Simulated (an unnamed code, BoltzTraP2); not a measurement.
# Carriers in BN, part 2 of 4

Aim: where do the bands of BN have their extrema, how heavy are electrons and holes, and what Seebeck coefficient follows?

unnamed code; DFT LDA, scalar-relativistic, plane waves, PAW.

So far, gap on the ground-state mesh (eV): step 2 (a first look on a coarse mesh) 3.63; step 3 (relaxing the structure) 3.40; step 4 (tighter thresholds) 3.40. The relaxed cell has a, b, c = 2.490, 6.555, 4.307 Å (conventional setting).

### Step 5. Bands over the whole zone

A mesh of 12×12×12 points at fixed density shows where the extrema lie and feeds the interpolation.

File input.yaml:

```yaml
crystal:
  lattice:
    - [0.0, 3.2774351242, 2.1533154933]
    - [1.2451253336, 0.0, 2.1533154933]
    - [1.2451253336, 3.2774351242, 0.0]
  atoms:
    - { symbol: B, position: [0.0001256928, 0.0001256928, 0.9998743072] }
    - { symbol: "N", position: [0.6665743072, 0.6665743072, 0.3334256928] }
kpoints:
  mp_grid: { grid: [12, 12, 12] }
  band_path:
    path:
      - [[0.0, 0.0, 0.0], [0.5, 0.0, 0.5], [1.0, 0.5, 0.5], [0.5, 0.5, 0.0], [0.0, 0.0, 0.0], [0.0, 0.36967193, 0.36967193]]
      - [[1.0, 0.63032807, 0.63032807], [1.0, 0.5, 0.5]]
      - [[0.5, 0.0, 0.5], [0.5, 0.29750672, 0.79750672]]
      - [[0.5, 0.70249328, 0.20249328], [0.5, 0.5, 0.0]]
    npoints: 8
hamiltonian:
  xc: lda
scf:
  occupations: { method: gaussian, width: 0.01 }
  n_extra_bands: 8
output:
  eigenvalues: true
  boltztrap: { nscf_kmesh: [12, 12, 12] }
checkpoint:
  read: start.run
  write: ck
  compress: false
  write_wavefunctions: false
  write_every: 100000
```

The run is started by

```sh
$ dft run input.yaml --threads 2 --pin off --max-ram 5120MiB --backend cpu --events-out ev --progress --plain --runs-dir out
```

Numbers of over 12 decimals in the logs are rounded to 6 here.

Output:

```text
[...]
Crystal: 2 atoms, lattice volume = 17.575 Å³
Basis set: ecut = 420 eV, 333 PW (Γ)
Bands: 12, of which v1, the nominal top of the filled ones, is band 4 counted from 1 (3 counted from 0)
Symmetry: 4 space group operations
[...]
k-points: 280 of 1728 (time reversal used)
[...]
SCF iter   6: F=-526.343396 eV  HF=-526.343396 eV  |F-HF|=1.14e-13  |Δ(HF+E_count)|=    0.00e0  Δρ=9.22e-10  dr2=6.38e-17  ethr=1.00e-12  ⟨swp⟩=1.0  Hψ=7840  notcnv=0
SCF 1 converged in 6 iterations: F = -526.343396 eV  dr2 = 6.38e-17
[...]
NSCF: frozen V_eff on 68 k-points
[...]
SCF converged after 6 iterations
Free energy (F): -526.343396 eV
[...]
Internal energy: -526.343396 eV  (E = F + TS)
E sigma→0 (E₀):  -526.343396 eV
Fermi energy:    6.559677 eV
[...]
--- Band table (eV; the first three rows and the last of 280) ---
  k-point 0: bands = [-13.0083, 0.5569, 3.4162, 3.4197, 9.7253, 16.3576, 16.4728, 17.9285, ... 4 higher]
  k-point 1: bands = [-12.8650, 0.6747, 2.8617, 3.1521, 10.0555, 16.3628, 16.9895, 17.4185, ... 4 higher]
  k-point 2: bands = [-12.4432, 1.0165, 1.4779, 2.5085, 10.9218, 16.0475, 16.2352, 18.6116, ... 4 higher]
  k-point 279: bands = [-9.7516, -4.3506, 0.5674, 4.4961, 10.8595, 14.3424, 16.9281, 18.7824, ... 4 higher]
```

Elapsed: 4.7 s, on 2 threads of Arm Neoverse V2, shared host; peak memory 0.33 GiB.

The electronic bands at the labelled points (eV, zero at the Fermi level of the run; v1 is the highest filled band, c1 the lowest empty one):

```
     point     v2     v1    c1     c2
         Γ  -3.14  -3.14  3.17   9.80
   halfway  -3.16  -3.13  5.66   9.82
         Y  -3.19  -3.13  8.34   9.73
   halfway  -6.64  -4.85  6.41   8.87
         T  -6.07  -3.46  1.70   8.27
   halfway  -6.03  -2.80  2.76   8.22
         Z  -5.99  -2.06  4.30   7.78
   halfway  -4.79  -4.53  5.01   8.20
         Γ  -3.14  -3.14  3.17   9.80
   halfway  -6.16  -3.73  5.85   6.21
        Σ0  -8.52  -2.48  2.19  10.59
jump to U0  -8.52  -2.48  2.19  10.59
   halfway  -6.94  -3.18  1.86   9.57
         T  -6.07  -3.46  1.70   8.27
 jump to Y  -3.19  -3.13  8.34   9.73
   halfway  -6.53  -5.37  6.96  10.19
        C0  -8.69  -2.34  3.36  11.19
jump to A0  -8.69  -2.34  3.36  11.19
   halfway  -7.77  -1.68  3.81   9.85
         Z  -5.99  -2.06  4.30   7.78
```

The electronic bands as a text plot (rows in eV, shown from -9.0 to 6.2 only; labels by their first letter):

```
    5.9 |  +                  ++         +             ++
    5.3 |          +            +       +                +
    4.6 |                    +
    4.0 | +               +++    ++   ++  ++              +   +++
    3.4 |+          +              +++                     +++
    2.7 |                +                  +
    2.1 |            +  +                    +++++
    1.5 |             ++                          +
    0.8 |
    0.2 |
   -0.4 |
   -1.1 |
   -1.7 |                                                   ****
   -2.3 |                 ****              ***            *    *
   -3.0 |******         **    *     *     **   **
   -3.6 |      **    ***       *  ** *   *       ****     *
   -4.2 |       **               **   **            **   *
   -4.8 |         * *           **    ***
   -5.5 |        * **         **                     ****
   -6.1 |            *********           *        *    **       *
   -6.7 |         *                              *    *        *
   -7.4 |                                 **    *        *    *
   -8.0 |                                   *  *          *
   -8.6 |                                    **            ***
         Γ    Y       T     Z       Γ        Σ|U T|Y      C|A   Z
```

On this path the gap is indirect, 3.28 eV, with the valence top between A0 and Z and the conduction bottom at T. The least direct gap is 4.43 eV.

### Step 6. Locating the extrema

An extremum need not lie on a mesh point. Small steps around each candidate give slope and curvature, and a Newton step moves towards the true extremum.

input.yaml, the sections that differ from step 5:

```yaml
kpoints:
  mp_grid: { grid: [12, 12, 12] }
output:
  eigenvalues: true
  eigenstates:
    kpoints:
      - [0.416666667, 0.333333333, -0.166666667]
      - [0.416666667, 0.358666939, -0.141333061]
      - [0.483350112, 0.333333333, -0.099983221]
      - [0.460478517, 0.377145184, -0.166666667]
      - [0.463818983, 0.351246897, -0.101600786]
      - [0.36951435, 0.351246897, -0.195905419]
      - [0.447646323, 0.382226554, -0.148753103]
      - [0.38568701, 0.320267241, -0.148753103]
      [... 30 more points cut here ...]
# crystal, hamiltonian, scf, checkpoint: as in step 5
```

Output:

```text
[...]
Crystal: 2 atoms, lattice volume = 17.575 Å³
Basis set: ecut = 420 eV, 333 PW (Γ)
Bands: 12, of which v1, the nominal top of the filled ones, is band 4 counted from 1 (3 counted from 0)
Symmetry: 4 space group operations
[...]
k-points: 280 of 1728 (time reversal used)
[...]
SCF iter   6: F=-526.343396 eV  HF=-526.343396 eV  |F-HF|=1.14e-13  |Δ(HF+E_count)|=    0.00e0  Δρ=9.22e-10  dr2=6.38e-17  ethr=1.00e-12  ⟨swp⟩=1.0  Hψ=7840  notcnv=0
SCF 1 converged in 6 iterations: F = -526.343396 eV  dr2 = 6.38e-17
[...]
SCF converged after 6 iterations
Free energy (F): -526.343396 eV
[...]
Internal energy: -526.343396 eV  (E = F + TS)
E sigma→0 (E₀):  -526.343396 eV
Fermi energy:    6.559677 eV
[...]
--- Band table (eV; the first three rows and the last of 280) ---
  k-point 0: bands = [-13.0083, 0.5569, 3.4162, 3.4197, 9.7253, 16.3576, 16.4728, 17.9285, ... 4 higher]
  k-point 1: bands = [-12.8650, 0.6747, 2.8617, 3.1521, 10.0555, 16.3628, 16.9895, 17.4185, ... 4 higher]
  k-point 2: bands = [-12.4432, 1.0165, 1.4779, 2.5085, 10.9218, 16.0475, 16.2352, 18.6116, ... 4 higher]
  k-point 279: bands = [-9.7516, -4.3506, 0.5674, 4.4961, 10.8595, 14.3424, 16.9281, 18.7824, ... 4 higher]
```

Run time: 3.1 s. Hardware: 2 threads; peak memory 0.33 GiB.

### Step 7. Search between mesh points

input.yaml, the sections that differ from step 6:

```yaml
output:
  eigenvalues: true
  eigenstates:
    kpoints:
      - [0.488853909, 0.366374082, -0.143808276]
      - [0.488853909, 0.374818617, -0.135363741]
      - [0.511081725, 0.366374082, -0.121580461]
      - [0.503457859, 0.380978032, -0.143808276]
      - [0.504571348, 0.37234527, -0.12211965]
      - [0.47313647, 0.37234527, -0.153554527]
      - [0.499180461, 0.382671822, -0.137837088]
      - [0.478527357, 0.362018718, -0.137837088]
      [... 30 more points cut here ...]
# crystal, kpoints, hamiltonian, scf, checkpoint: as in step 6
```

Output:

```text
[...]
Crystal: 2 atoms, lattice volume = 17.575 Å³
Basis set: ecut = 420 eV, 333 PW (Γ)
Bands: 12, of which v1, the nominal top of the filled ones, is band 4 counted from 1 (3 counted from 0)
Symmetry: 4 space group operations
[...]
k-points: 280 of 1728 (time reversal used)
[...]
Fermi energy:    6.559677 eV
[...]
--- Band table (eV; the first three rows and the last of 280) ---
  k-point 0: bands = [-13.0083, 0.5569, 3.4162, 3.4197, 9.7253, 16.3576, 16.4728, 17.9285, ... 4 higher]
  k-point 1: bands = [-12.8650, 0.6747, 2.8617, 3.1521, 10.0555, 16.3628, 16.9895, 17.4185, ... 4 higher]
  k-point 2: bands = [-12.4432, 1.0165, 1.4779, 2.5085, 10.9218, 16.0475, 16.2352, 18.6116, ... 4 higher]
  k-point 279: bands = [-9.7516, -4.3506, 0.5674, 4.4961, 10.8595, 14.3424, 16.9281, 18.7824, ... 4 higher]
[key lines of the parts left out:]
SCF converged after 6 iterations
Free energy (F): -526.343396 eV
```

It took 3.1 s on 2 threads; peak memory 0.33 GiB; 6 s of CPU time.

### Step 8. Curvature at the band edges

The curvature is taken from levels at small steps around each extremum, in 13 directions and at two step lengths.

input.yaml, the sections that differ from step 7:

```yaml
output:
  eigenvalues: true
  eigenstates:
    kpoints:
      - [0.0, -0.5, -0.5]
      - [0.0, -0.498414657, -0.498414657]
      - [0.00417296, -0.5, -0.49582704]
      - [0.002741686, -0.497258314, -0.5]
      - [0.002950728, -0.498878993, -0.495928265]
      - [-0.002950728, -0.498878993, -0.501829722]
      - [0.001938665, -0.496940328, -0.498878993]
      - [-0.001938665, -0.500817658, -0.498878993]
      [... 151 more points cut here ...]
# crystal, kpoints, hamiltonian, scf, checkpoint: as in step 7
```

Output:

```text
[...]
Crystal: 2 atoms, lattice volume = 17.575 Å³
Basis set: ecut = 420 eV, 333 PW (Γ)
Bands: 12, of which v1, the nominal top of the filled ones, is band 4 counted from 1 (3 counted from 0)
Symmetry: 4 space group operations
[...]
k-points: 280 of 1728 (time reversal used)
[...]
SCF iter   6: F=-526.343396 eV  HF=-526.343396 eV  |F-HF|=1.14e-13  |Δ(HF+E_count)|=    0.00e0  Δρ=9.22e-10  dr2=6.38e-17  ethr=1.00e-12  ⟨swp⟩=1.0  Hψ=7840  notcnv=0
SCF 1 converged in 6 iterations: F = -526.343396 eV  dr2 = 6.38e-17
[...]
SCF converged after 6 iterations
Free energy (F): -526.343396 eV
[...]
Internal energy: -526.343396 eV  (E = F + TS)
E sigma→0 (E₀):  -526.343396 eV
Fermi energy:    6.559677 eV
[...]
--- Band table (eV; the first three rows and the last of 280) ---
  k-point 0: bands = [-13.0083, 0.5569, 3.4162, 3.4197, 9.7253, 16.3576, 16.4728, 17.9285, ... 4 higher]
  k-point 1: bands = [-12.8650, 0.6747, 2.8617, 3.1521, 10.0555, 16.3628, 16.9895, 17.4185, ... 4 higher]
  k-point 2: bands = [-12.4432, 1.0165, 1.4779, 2.5085, 10.9218, 16.0475, 16.2352, 18.6116, ... 4 higher]
  k-point 279: bands = [-9.7516, -4.3506, 0.5674, 4.4961, 10.8595, 14.3424, 16.9281, 18.7824, ... 4 higher]
```

Elapsed: 3.9 s, on 2 threads; peak memory 0.33 GiB.

This step gave:

- gap: 3.273 eV
- least direct gap at the extrema: 4.988 eV

Principal masses from central differences at 0.008 and 0.03 1/Å; none where several bands meet, where no mass tensor could be fitted or where the gap at the point is too small for a parabola; further search points (duplicates, points on the flank of a listed extremum, points without a mass tensor) are left out. Band extrema:

```
      band               point      k1      k2       k3  valleys in the zone  degeneracy  E - E_VBM (eV)  direct gap there (eV)  m1 (m_e)  m2 (m_e)  m3 (m_e)  DOS mass of one valley (m_e)  conductivity mass (m_e)  non-parabolicity (1/eV)
conduction                   T       0    -0.5     -0.5                    1           1           3.273                  5.157     0.211     0.748      2.32                         0.716                    0.461                        -
   valence  (-0.5,-0.64,-0.14)  0.4994  0.3644  -0.1362                    2           1               0                  4.988     0.653     0.766      1.87                         0.978                     0.89                        -
```

Cartesian directions of the cell. Directional masses, by row:

```
      band               point  branch from the edge  offset from the edge (eV)  m along 100 (m_e)  m along 010 (m_e)  m along 001 (m_e)  m along 110 (m_e)  m along 101 (m_e)  m along 011 (m_e)  m along 111 (m_e)
conduction                   T                     1                          0               2.32              0.749              0.211               1.13              0.387              0.329              0.461
   valence  (-0.5,-0.64,-0.14)                     1                          0              0.769                1.9              0.652               1.09              0.709               0.97              0.887
```

The refined gap is 3.273 eV, 125 meV under the value on the ground-state mesh, which misses an extremum.

(Continued in part 3 of 4.)

[Launcher and loader lines and one remark on files are left out of these logs.]

[Logs are printed without paths, hosts, clocks, repeated set-up lines and the standing remarks that a program may print on its own settings, such as how far it seeks lower states.]

[Hosts, paths, dates, database ids (printed as entryN), source tags and the programs' standing remarks are cut or masked in the printed files.]
